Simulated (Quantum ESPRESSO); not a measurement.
# PbF2 (Fluorocronite): functionals and potentials for phonons, part 5 of 5

Aim: how far do the phonons of PbF2 (Fluorocronite) hang on the functional and the potentials?

Quantum ESPRESSO 7.5; DFT LDA, scalar-relativistic, plane waves, PseudoDojo norm-conserving pseudopotentials.

So far, mean static dielectric tensor (ions relaxed, fixed cell): step 6 (zone-centre analysis) 22.3; step 11 (PBE PseudoDojo norm-conserving, cell volume +10.1 %) 31.1; step 17 (rVV10 GBRV ultrasoft, cell volume +7.9 %, cutoff 45 Ry) 23.1.

The database entry behind the starting cell differs from later determinations by our own check (0.1 to 0.3 % short, probably kX units), so it need not match the best structure at ambient conditions.

### 21. Ground state, PBE+D3(BJ), GBRV ultrasoft

Level of this step: DFT PBE+D3(BJ), scalar-relativistic, plane waves, GBRV ultrasoft pseudopotentials (Quantum ESPRESSO).

Contents of scf.in:

```
&CONTROL
  calculation = 'scf'
  prefix      = 'x'
  outdir      = './tmp'
  pseudo_dir  = './pseudo'
  tprnfor     = .true.
  tstress     = .true.
/
&SYSTEM
  ibrav           = 2
  celldm(1)       = 11.25535333
  nat             = 3
  ntyp            = 2
  ecutwfc         = 45.0
  ecutrho         = 270.0
  occupations     = 'fixed'
  nbnd            = 16
  vdw_corr        = 'grimme-d3'
  dftd3_version   = 4
  dftd3_threebody = .false.
/
&ELECTRONS
  conv_thr         = 1.0d-12
  mixing_beta      = 0.7
  electron_maxstep = 100
/
ATOMIC_SPECIES
 Pb    207.2000  Pb.upf
 F      18.9984  F.upf
ATOMIC_POSITIONS crystal
 Pb     0.000000000   0.000000000   0.000000000
 F      0.750000000   0.750000000   0.750000000
 F      0.250000000   0.250000000   0.250000000
K_POINTS automatic
 8 8 8 0 0 0
```

Run with:

```
$ OMP_NUM_THREADS=1 mpirun -n 4 pw.x -nk 4 -in scf.in > scf.out
```

What it wrote:

```text
[banners, grids, parts of the stress and lines that vanish by symmetry left out]
[banner, memory and clock lines left out]
Program PWSCF v.7.5

[...]
kinetic-energy cutoff     =      45.0000  Ry
     charge density cutoff     =     270.0000  Ry
     scf convergence threshold =      1.0E-12
[...]
Exchange-correlation=  SLA  PW   PBX  PBC
                           (   1   4   3   4   0   0   0)
[...]
48 Sym. Ops., with inversion, found
[...]
number of k points=    29
[...]
c_bands:  1 eigenvalues not converged
[...]
End of self-consistent calculation
[...]
highest occupied, lowest unoccupied level (ev):     4.9506    9.3741
!    total energy              =    -261.63361230 Ry
[...]
convergence has been achieved in  12 iterations
[...]
atom    1 type  1   force =     0.00000000    0.00000000    0.00000000
     atom    2 type  2   force =     0.00000000    0.00000000    0.00000000
     atom    3 type  2   force =     0.00000000    0.00000000    0.00000000
     Total force =     0.000000     Total SCF correction =     0.000000
[...]
total   stress  (Ry/bohr**3)                   (kbar)     P=       -0.23
[...]
XML data file, charge density, pseudopotentials, collected wavefunctions
```

Wall time 4.3 s (4 MPI ranks of AMD EPYC 9B45 (Zen 5), shared host).

This step gave:

* pressure: -0.02300 GPa
* gap on the k-mesh: 4.424 eV

### 22. Hessian of the dispersion term, PBE+D3(BJ), GBRV ultrasoft

The dispersion term is no part of the electronic response, so its second derivatives are made apart and read by ph.x.

Contents of d3hess.in:

```
&INPUT
  prefix = 'x'
  outdir = './tmp'
  step   = 0.001
/
```

Run with:

```
$ d3hess.x -in d3hess.in > d3hess.out
```

What it wrote:

```text
[banner, memory and clock lines left out]
Program d3hess v.7.5

     ./tmp/x.save/

     IMPORTANT: XC functional enforced from input :
     Exchange-correlation= PBE
                           (   1   4   3   4   0   0   0)
     Any further DFT definition will be discarded
     Please, verify this is what you really want

     G-vector sticks info

     negative rho (up, down):  1.377E-02 0.000E+00

     Differentiation step:           0.001000000000
     DFT-D3 version:    4
     DFT-D3 threebody: F
     Using a general (and memory consuming) algorithm for any q

 |G(force)| =   5.9663985684028460E-003  supercell gradient
 |G(force)| =   5.7579658983614694E-009  supercell gradient for atoms in the unit cell
 |G(force)| =   5.7579658983614694E-009  unit cell gradient

     Number of images for CN:    7   7   7

     Number of images for VdW:   15  15  15

     DFT-D3 dispersion forces in the unit cell:
     atom    1 type  1   force =     0.00000000   -0.00000000   -0.00000000
     atom    2 type  2   force =    -0.00000000    0.00000000    0.00000000
     atom    3 type  2   force =     0.00000000   -0.00000000   -0.00000000

     Number of cells replicated along each semiaxis:   15  15  15

     Number of cells used for Hessian allocations:   15  15  15
     Number of cells in the supercell (Hessian):     29791
     Number of atoms in the supercell (Hessian):     89373
     Hessian allocation dimensions:   2413071

     Three body terms in DFT-D3 disabled for Hessian calculation
     Displacement step:    1   1  -1

 |G(force)| =   9.1384083315980934E-003  supercell gradient
 |G(force)| =   7.3316847515474217E-008  supercell gradient for atoms in the unit cell
 |G(force)| =   7.3316847515474217E-008  unit cell gradient
     Displacement step:    1   1   1

 |G(force)| =   9.1383965254406389E-003  supercell gradient
 |G(force)| =   7.3316847515108272E-008  supercell gradient for atoms in the unit cell
 |G(force)| =   7.3316847515108272E-008  unit cell gradient
 |H(unit cell)| =   1.4663369503058254E-007
     Displacement step:    1   2  -1

 |G(force)| =   9.1383965254410501E-003  supercell gradient
 |G(force)| =   7.3316847515166889E-008  supercell gradient for atoms in the unit cell
 |G(force)| =   7.3316847515166889E-008  unit cell gradient
     Displacement step:    1   2   1

 |G(force)| =   9.1384083315976753E-003  supercell gradient
 |G(force)| =   7.3316847515690038E-008  supercell gradient for atoms in the unit cell
 |G(force)| =   7.3316847515690038E-008  unit cell gradient
 |H(unit cell)| =   1.4663369503085693E-007
     Displacement step:    1   3  -1

 |G(force)| =   9.1383965254405973E-003  supercell gradient
 |G(force)| =   7.3316847515308397E-008  supercell gradient for atoms in the unit cell
 |G(force)| =   7.3316847515308397E-008  unit cell gradient
     Displacement step:    1   3   1

 |G(force)| =   9.1384083315978124E-003  supercell gradient
 |G(force)| =   7.3316847515611555E-008  supercell gradient for atoms in the unit cell
 |G(force)| =   7.3316847515611555E-008  unit cell gradient
 |H(unit cell)| =   1.4663369503091998E-007
     Displacement step:    2   1  -1

 |G(force)| =   5.9665762776406799E-003  supercell gradient
 |G(force)| =   6.0722790375401706E-008  supercell gradient for atoms in the unit cell
 |G(force)| =   6.0722790375401706E-008  unit cell gradient
     Displacement step:    2   1   1

 |G(force)| =   5.9663849770667512E-003  supercell gradient
 |G(force)| =   5.3265215256793106E-008  supercell gradient for atoms in the unit cell
 |G(force)| =   5.3265215256793106E-008  unit cell gradient
 |H(unit cell)| =   1.0994770055734823E-007
     Displacement step:    2   2  -1

 |G(force)| =   5.9663849770666853E-003  supercell gradient
 |G(force)| =   5.3265215256113799E-008  supercell gradient for atoms in the unit cell
 |G(force)| =   5.3265215256113799E-008  unit cell gradient
     Displacement step:    2   2   1

 |G(force)| =   5.9665762776407198E-003  supercell gradient
 |G(force)| =   6.0722790374819927E-008  supercell gradient for atoms in the unit cell
 |G(force)| =   6.0722790374819927E-008  unit cell gradient
 |H(unit cell)| =   1.0994770055723795E-007
     Displacement step:    2   3  -1

 |G(force)| =   5.9663849770667894E-003  supercell gradient
 |G(force)| =   5.3265215255975726E-008  supercell gradient for atoms in the unit cell
 |G(force)| =   5.3265215255975726E-008  unit cell gradient
     Displacement step:    2   3   1

 |G(force)| =   5.9665762776406157E-003  supercell gradient
 |G(force)| =   6.0722790375460999E-008  supercell gradient for atoms in the unit cell
 |G(force)| =   6.0722790375460999E-008  unit cell gradient
 |H(unit cell)| =   1.0994770055705802E-007
     Displacement step:    3   1  -1

 |G(force)| =   5.9547517419669179E-003  supercell gradient
 |G(force)| =   5.3265215256220095E-008  supercell gradient for atoms in the unit cell
 |G(force)| =   5.3265215256220095E-008  unit cell gradient
     Displacement step:    3   1   1

 |G(force)| =   5.9548038602745997E-003  supercell gradient
 |G(force)| =   6.0722790375523467E-008  supercell gradient for atoms in the unit cell
 |G(force)| =   6.0722790375523467E-008  unit cell gradient
 |H(unit cell)| =   1.0994770055694641E-007
     Displacement step:    3   2  -1

 |G(force)| =   5.9548038602745797E-003  supercell gradient
 |G(force)| =   6.0722790374882819E-008  supercell gradient for atoms in the unit cell
 |G(force)| =   6.0722790374882819E-008  unit cell gradient
     Displacement step:    3   2   1

 |G(force)| =   5.9547517419670645E-003  supercell gradient
 |G(force)| =   5.3265215255452703E-008  supercell gradient for atoms in the unit cell
 |G(force)| =   5.3265215255452703E-008  unit cell gradient
 |H(unit cell)| =   1.0994770055598186E-007
     Displacement step:    3   3  -1

 |G(force)| =   5.9548038602746560E-003  supercell gradient
 |G(force)| =   6.0722790375320894E-008  supercell gradient for atoms in the unit cell
 |G(force)| =   6.0722790375320894E-008  unit cell gradient
     Displacement step:    3   3   1

 |G(force)| =   5.9547517419668815E-003  supercell gradient
 |G(force)| =   5.3265215256089235E-008  supercell gradient for atoms in the unit cell
 |G(force)| =   5.3265215256089235E-008  unit cell gradient
 |H(unit cell)| =   1.0994770055651975E-007

     Writing Hessian on file: ./tmp/x.hess
```

Elapsed: 1.8 s, on 1 thread.

### 23. Zone-centre response, PBE+D3(BJ), GBRV ultrasoft

It starts from a fresh copy of the ground state of step 21.

Contents of ph.in:

```
phonons
&INPUTPH
  prefix = 'x'
  outdir = './tmp'
  fildyn = 'g.dyn'
  tr2_ph = 1.0d-18
  epsil  = .true.
/
0.000000000000 0.000000000000 0.000000000000
```

Run with:

```
$ OMP_NUM_THREADS=1 mpirun -n 4 ph.x -nk 4 -in ph.in > ph.out
```

What it wrote:

```text
[banners, grids, parts of the stress and lines that vanish by symmetry left out]
[banner, memory and clock lines left out]
Program PHONON v.7.5

[...]
Exchange-correlation= PBE
                           (   1   4   3   4   0   0   0)
[...]
kinetic-energy cut-off    =      45.0000  Ry
     charge density cut-off    =     270.0000  Ry
     convergence threshold     =      1.0E-18
[...]
Exchange-correlation= PBE
                           (   1   4   3   4   0   0   0)
[...]
q = (   0.0000000   0.0000000   0.0000000 )
     49 Sym.Ops. (with q -> -q+G )
     G cutoff =  866.4077  (  26565 G-vectors)     FFT grid: ( 45, 45, 45)
     G cutoff =  577.6051  (  14361 G-vectors)  smooth grid: ( 36, 36, 36)
     number of k points=    29
[...]
Mode symmetry, O_h (m-3m)  point group:
[...]
Dielectric constant
[...]
End of electric fields calculation
          Dielectric constant in cartesian axis
[...]
Effective charges Sum: Mean:       -0.00117
[...]
Effective charges (d Force / dE) in cartesian axis with asr applied:
           atom    1  Pb    Mean Z*:        3.17878
[...]
atom    2  F     Mean Z*:       -1.58939
[...]
atom    3  F     Mean Z*:       -1.58939
[...]
q = (    0.000000000   0.000000000   0.000000000 )
[...]
freq (    1) =      -0.053343 [THz] =      -1.779347 [cm-1]
     freq (    2) =      -0.053343 [THz] =      -1.779347 [cm-1]
     freq (    3) =      -0.053343 [THz] =      -1.779347 [cm-1]
     freq (    4) =       3.158490 [THz] =     105.355882 [cm-1]
     freq (    5) =       3.158490 [THz] =     105.355882 [cm-1]
     freq (    6) =       3.158490 [THz] =     105.355882 [cm-1]
     freq (    7) =       7.351924 [THz] =     245.233793 [cm-1]
     freq (    8) =       7.351924 [THz] =     245.233793 [cm-1]
     freq (    9) =       7.351924 [THz] =     245.233793 [cm-1]
[...]
Mode symmetry, O_h (m-3m)  point group:
     freq (   1-   3) =         -1.8  [cm-1]   --> T_1u G_15  G_4- I
     freq (   4-   6) =        105.4  [cm-1]   --> T_1u G_15  G_4- I
     freq (   7-   9) =        245.2  [cm-1]   --> T_2g G_25' G_5+ R
```

Wall time 59 s (4 MPI ranks); 3.9 min of CPU time.

This step gave:

* miss of the charge sum rule: 0.001170 e
* largest acoustic frequency at the zone centre before the sum rule: -1.78 cm⁻¹
* highest optical zone-centre mode (no LO-TO term): 245.2 cm⁻¹
* lowest optical zone-centre mode: 105.4 cm⁻¹
* mean high-frequency dielectric constant: 3.303
* largest Born charge in size (third of the trace): 3.178 e

Born charge (rows field, columns displacement), before the sum rule (e), principal values of the symmetric part by kind of site:

```csv
atom,atoms with these values,low,middle,high,mean
Pb1,1,3.18,3.18,3.18,3.18
F2,2,-1.59,-1.59,-1.59,-1.59
```

In full for Pb1:

```
3.18 0.00 0.00
0.00 3.18 0.00
0.00 0.00 3.18
```

The acoustic modes at Γ come out as far as 1.8 cm⁻¹ from zero, where they should vanish, a small numerical error; the Born charges miss their sum rule by 0.0012 e, which is good.

### 24. Modes with the sum rule, PBE+D3(BJ), GBRV ultrasoft

Contents of dynmat.in:

```
&INPUT
  fildyn = 'g.dyn'
  asr    = 'simple'
  fileig = 'dynmat.eig'
  lperm  = .true.
/
```

Run with:

```
$ dynmat.x -in dynmat.in > dynmat.out
```

What it wrote:

```text
[banners, grids, parts of the stress and lines that vanish by symmetry left out]
[banner, memory and clock lines left out]
Program DYNMAT v.7.5

     Reading Dynamical Matrix from file g.dyn
     ...Force constants read
     ...epsilon and Z* read
     A direction for q was not specified:TO-LO splitting will be absent

     Polarizability (A^3 units)
     multiply by 0.565764 for Clausius-Mossotti correction
         9.678845    0.000000    0.000000
         0.000000    9.678845   -0.000000
[...]
IR activities are in (D/A)^2/amu units

# mode   [cm-1]    [THz]      IR
    1     -0.00   -0.0000    0.0000
    2      0.00    0.0000    0.0000
[...]
8    245.24    7.3522    0.0000
    9    245.24    7.3522    0.0000

Electronic dielectric permittivity tensor (relative, adimensional)
[...]
... with zone-center polar mode contributions
[...]
0.000000   29.702596   -0.000000
         0.000000   -0.000000   29.702596

[end of the log left out, with the tail of the file of modes that dynmat.x writes under the same name]
```

Elapsed: 0.55 s, on 1 thread.

Numbers from this step:

```
mean static dielectric constant : 29.70
```

Unit eigenvectors of the mass-weighted matrix after the sum rule; no LO-TO term. Modes at Γ, with each element's share of the kinetic energy:

```csv
mode,frequency (cm⁻¹),symmetry,Pb %,F %
1,0.0,acoustic,85,15
2,0.0,acoustic,85,15
3,0.0,acoustic,85,15
4,105.4,T1u,15,85
5,105.4,T1u,15,85
6,105.4,T1u,15,85
7,245.2,T2g,0,100
8,245.2,T2g,0,100
9,245.2,T2g,0,100
```

With PBE+D3(BJ) and GBRV ultrasoft the highest optical mode lies at 245 cm⁻¹, -6.3 % from the first level, in a cell 7.7 % larger.

### 25. A frozen mode, PBE+D3(BJ), GBRV ultrasoft

The atoms are moved along one mode, by 0.015 Å at most in any Cartesian component, and the restoring forces give its frequency without the response code: a check of the response kernel of this functional.

Contents of frozen.in:

```
&CONTROL
  calculation = 'scf'
  prefix      = 'x'
  outdir      = './tmp'
  pseudo_dir  = './pseudo'
  tprnfor     = .true.
/
&SYSTEM
  ibrav           = 2
  celldm(1)       = 11.25535333
  nat             = 3
  ntyp            = 2
  ecutwfc         = 45.0
  ecutrho         = 270.0
  occupations     = 'fixed'
  nbnd            = 16
  vdw_corr        = 'grimme-d3'
  dftd3_version   = 4
  dftd3_threebody = .false.
/
&ELECTRONS
  conv_thr         = 1.0d-11
  mixing_beta      = 0.7
  electron_maxstep = 100
/
ATOMIC_SPECIES
 Pb    207.2000  Pb.upf
 F      18.9984  F.upf
ATOMIC_POSITIONS crystal
 Pb     0.000000000   0.000000000   0.000000000
 F      0.747510769   0.752489231   0.752547642
 F      0.252489231   0.247510769   0.247452358
K_POINTS automatic
 8 8 8 0 0 0
```

Run with:

```
$ OMP_NUM_THREADS=1 mpirun -n 4 pw.x -nk 4 -in frozen.in > frozen.out
```

What it wrote:

```text
[banners, grids, parts of the stress and lines that vanish by symmetry left out]
[banner, memory and clock lines left out]
Program PWSCF v.7.5

[...]
kinetic-energy cutoff     =      45.0000  Ry
     charge density cutoff     =     270.0000  Ry
     scf convergence threshold =      1.0E-11
[...]
Exchange-correlation=  SLA  PW   PBX  PBC
                           (   1   4   3   4   0   0   0)
[...]
2 Sym. Ops., with inversion, found
[...]
number of k points=   260
[...]
End of self-consistent calculation
[...]
highest occupied, lowest unoccupied level (ev):     4.9536    9.3727
!    total energy              =    -261.63354278 Ry
[...]
convergence has been achieved in  13 iterations
[...]
atom    1 type  1   force =     0.00000000    0.00000000    0.00000000
     atom    2 type  2   force =     0.00002844   -0.00245300   -0.00000097
     atom    3 type  2   force =    -0.00002844    0.00245300    0.00000097
     Total force =     0.003469     Total SCF correction =     0.000001

     XML data file, charge density, pseudopotentials, collected wavefunctions
```

Elapsed: 19 s, on 4 MPI ranks.

This step gave:

* gap on the k-mesh: 4.419 eV
* frequency from the forces: 245.3 cm⁻¹
* frequency from linear response: 245.2 cm⁻¹

The forces give 245.3 cm⁻¹ against 245.2 cm⁻¹ from linear response after the sum rule.

### 26. Check by a frozen phonon, PBE+D3(BJ), GBRV ultrasoft

The atoms are moved along one mode, by 0.015 Å at most in any Cartesian component, and the restoring forces give its frequency without the response code: a check of the response kernel of this functional.

Changes to frozen.in since step 25:

```diff
@@ -29,5 +29,5 @@
 ATOMIC_POSITIONS crystal
- Pb     0.000000000   0.000000000   0.000000000
- F      0.747510769   0.752489231   0.752547642
- F      0.252489231   0.247510769   0.247452358
+ Pb    -0.000594513  -0.000329092   0.000591585
+ F      0.753242306   0.751794567   0.746773002
+ F      0.253242306   0.251794567   0.246773002
 K_POINTS automatic
```

What it wrote:

```text
[banners, grids, parts of the stress and lines that vanish by symmetry left out]
[banner, memory and clock lines left out]
Program PWSCF v.7.5

[...]
kinetic-energy cutoff     =      45.0000  Ry
     charge density cutoff     =     270.0000  Ry
     scf convergence threshold =      1.0E-11
[...]
Exchange-correlation=  SLA  PW   PBX  PBC
                           (   1   4   3   4   0   0   0)
[...]
number of k points=   260
[...]
End of self-consistent calculation
[...]
highest occupied, lowest unoccupied level (ev):     4.9509    9.3740
!    total energy              =    -261.63359588 Ry
[...]
convergence has been achieved in  12 iterations
[...]
atom    1 type  1   force =    -0.00000420   -0.00025716    0.00090664
     atom    2 type  2   force =    -0.00000901    0.00012847   -0.00045330
     atom    3 type  2   force =     0.00001321    0.00012869   -0.00045335
     Total force =     0.001154     Total SCF correction =     0.000005

     XML data file, charge density, pseudopotentials, collected wavefunctions
```

The job ended after 17 s (4 MPI ranks; 69 s of CPU time).

Numbers from this step:

```yaml
gap_on_the_k_mesh: 4.423 eV
frequency_from_the_forces: 105.5 cm⁻¹
frequency_from_linear_response: 105.4 cm⁻¹
```

The forces give 105.5 cm⁻¹ against 105.4 cm⁻¹ from linear response after the sum rule.

### 27. All levels side by side

Simple sum rule. Levels:

```csv
functional,potentials,ecutwfc (Ry),k mesh,volume (Å³/atom),pressure (GPa),gap (eV),optical mode 1 (cm⁻¹),optical mode 2 (cm⁻¹),optical mode 3 (cm⁻¹),optical mode 4 (cm⁻¹),optical mode 5 (cm⁻¹),optical mode 6 (cm⁻¹),mean ε∞,CPU time (s)
LDA,PseudoDojo norm-conserving,84,8x8x8,16.35,-0.01,4.253,131.3,131.3,131.3,261.8,261.8,261.8,3.444,530.9
PBE,PseudoDojo norm-conserving,84,8x8x8,18,0,4.431,100.5,100.5,100.5,238.3,238.3,238.3,3.272,625.9
rVV10,GBRV ultrasoft,45,8x8x8,17.64,-0.03,4.264,121.2,121.2,121.2,249.9,249.9,249.9,3.358,417.1
PBE+D3(BJ),GBRV ultrasoft,45,8x8x8,17.61,-0.02,4.424,105.4,105.4,105.4,245.2,245.2,245.2,3.303,250.1
```

### 28. Outcome

* space group after relaxation: Fm-3m
* volume per atom: 16.4 Å³
* gap on the k-mesh: 4.25 eV
* highest optical zone-centre mode (no LO-TO term): 261.8 cm⁻¹
* lowest optical zone-centre mode: 131.3 cm⁻¹
* highest mode moved by the LO-TO term: 334.1 cm⁻¹
* mean high-frequency dielectric constant: 3.44
* largest Born charge in size (third of the trace): 3.23 e
* mean static dielectric constant: 22.3
* imaginary optical modes at the zone centre, first level (no q mesh in this session): none
* highest listed optical mode, LDA with PseudoDojo NC: 261.8 cm⁻¹
* highest listed optical mode, PBE with PseudoDojo NC: 238.3 cm⁻¹
* highest listed optical mode, rVV10 with GBRV ultrasoft: 249.9 cm⁻¹
* highest listed optical mode, PBE+D3(BJ) with GBRV ultrasoft: 245.2 cm⁻¹

In words: Counted from their means, the levels span 9.5 % in volume and 9.4 % in the highest listed mode. ε∞ runs from 3.272 to 3.444 over the levels. At the LDA level the optical modes of PbF2 (Fluorocronite) at the zone centre (no LO-TO term) run from 131 to 262 cm⁻¹. Along the directions run, the highest mode that the macroscopic field moves lies at 334 cm⁻¹. Lattice motion raises the mean dielectric constant from 3.444 to 22.31. The Born charge of Pb is 3.227 e against a formal charge of +2: displacements drive charge along the bonds, a mark of mixed ionic and covalent bonding and of large LO-TO splittings. Of the 6 optical modes, 3 are infrared active alone and 3 are Raman active alone; inversion symmetry keeps the two sets apart. These are harmonic frequencies at zero temperature: anharmonic shifts and linewidths and thermal expansion are left out. Spin-orbit coupling is left out, which can matter for the heavy elements here.

[Host names and launcher messages were left out of these logs when they were recorded.]

[Logs are printed without paths, hosts, clocks, repeated set-up lines and the standing remarks that a program may print on its own settings, such as how far it seeks lower states.]

[Hosts, paths, dates, database ids (printed as entryN), source tags and the programs' standing remarks are cut or masked in the printed files.]
